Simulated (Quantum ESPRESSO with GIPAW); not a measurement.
# Working through the 1H shielding tensor of H2SeO3

A GIPAW calculation (PBEsol, plane-wave PAW, Quantum ESPRESSO with GIPAW in a patched development version; no macroscopic shape term) gives this shielding tensor, in ppm and Cartesian axes, for one H site of H2SeO3 (atom 12; bound to O, H bond to O at 1.65 Å; site symmetry 1):

```
      3.362       -4.416       -0.030
     -6.062       28.017        1.946
      0.544        4.605        2.707
```

The cell is the P1 form of a database entry, atoms relaxed, static and at 0 K.

Reference lines, from the same functional and files: 1H: δ = (29.71 − σ) / 1.204, zero at TMS, fitted to 11 measured values, from Ca(BH4)2, Ca(OH)2, CsH2PO4, LiBH4, LiH, MgH2, NaH, NaOH and NH4H2PO4, with a scatter of 0.61 ppm r.m.s., with σ taken with the shape term of a sphere (6.6 ppm here). Kinds of site that fitted badly were split off after the misses were seen, so the scatter is that of the points kept.

**Task.** Find the isotropic shielding, the principal values, span and skew, and the reduced anisotropy and asymmetry, and turn them into shifts.

1. The isotropic value is a third of the trace: (3.362 + 28.017 + 2.707) / 3 = 11.36 ppm.

2. Line positions depend to first order on the symmetric part alone, (σ + σᵀ)/2. The antisymmetric part, at most 1.33 ppm here, drops out. Less the isotropic value, the symmetric part is

```
     -8.000       -5.239        0.257
     -5.239       16.655        3.276
      0.257        3.276       -8.655
```

3. For this traceless matrix D, let p = tr(D²)/6 = 82.13 and q = det(D)/2 = 733.3. With φ = arccos(q / p^(3/2)) / 3 = 3.29°, the eigenvalues are 2√p cos(φ + 120°·m): 18.10, -8.15 and -9.95. So σ11 = 1.41, σ22 = 3.21 and σ33 = 29.46 ppm.

4. Span Ω = σ33 − σ11 = 28.04 ppm. Skew κ = 3(σ_iso − σ22)/Ω = 0.87.

5. In the Haeberlen order, zz is the value farthest from σ_iso (29.46), yy the nearest (3.21). The reduced anisotropy is σ_zz − σ_iso = 18.10 ppm and η = (σ_yy − σ_xx)/(σ_zz − σ_iso) = 0.10.

6. On the shift scale δ = (29.71 − σ − 6.59) / 1.204: δ_iso = 9.76 ppm, δ11 = 18.02, δ22 = 16.53, δ33 = -5.27 ppm. From the shielding alone, a static powder pattern of a rigid site has its edges at δ11 and δ33 and its peak at δ22; dipolar couplings among these abundant spins would blur it. The line's scatter, 0.61 ppm, is the least error to expect on δ_iso. The slope was fitted to isotropic values, so its use on principal values is an assumption. The sphere's term is a rough estimate taken as isotropic; its anisotropy can move the principal values by a few ppm, most in hexagonal and trigonal cells, where this build's susceptibility is unreliable.

Measured cost of this study's runs, whether or not they are used above (PBEsol, H2SeO3, 12 atoms, k-mesh 4×4×3, cutoff 65 Ry), all on 4 MPI ranks of Arm Neoverse V1, shared host:

| program | run | wall time |
| --- | --- | --- |
| Quantum ESPRESSO's pw.x | SCF | 3.4 min |
| Quantum ESPRESSO's gipaw.x | NMR shieldings | 27 min |

Each time is that of one step. Some steps read the files of earlier runs, which need not all be listed here.

[Banner, clock, file and message-heading lines were taken out of the pw.x and gipaw.x logs.]

[Logs are printed without paths, hosts, clocks, repeated set-up lines and the standing remarks that a program may print on its own settings, such as how far it seeks lower states.]

[Hosts, paths, dates, database ids (printed as entryN), source tags and the programs' standing remarks are cut or masked in the printed files.]

[This study's Quantum ESPRESSO runs used a patched development version (8.0dev).]
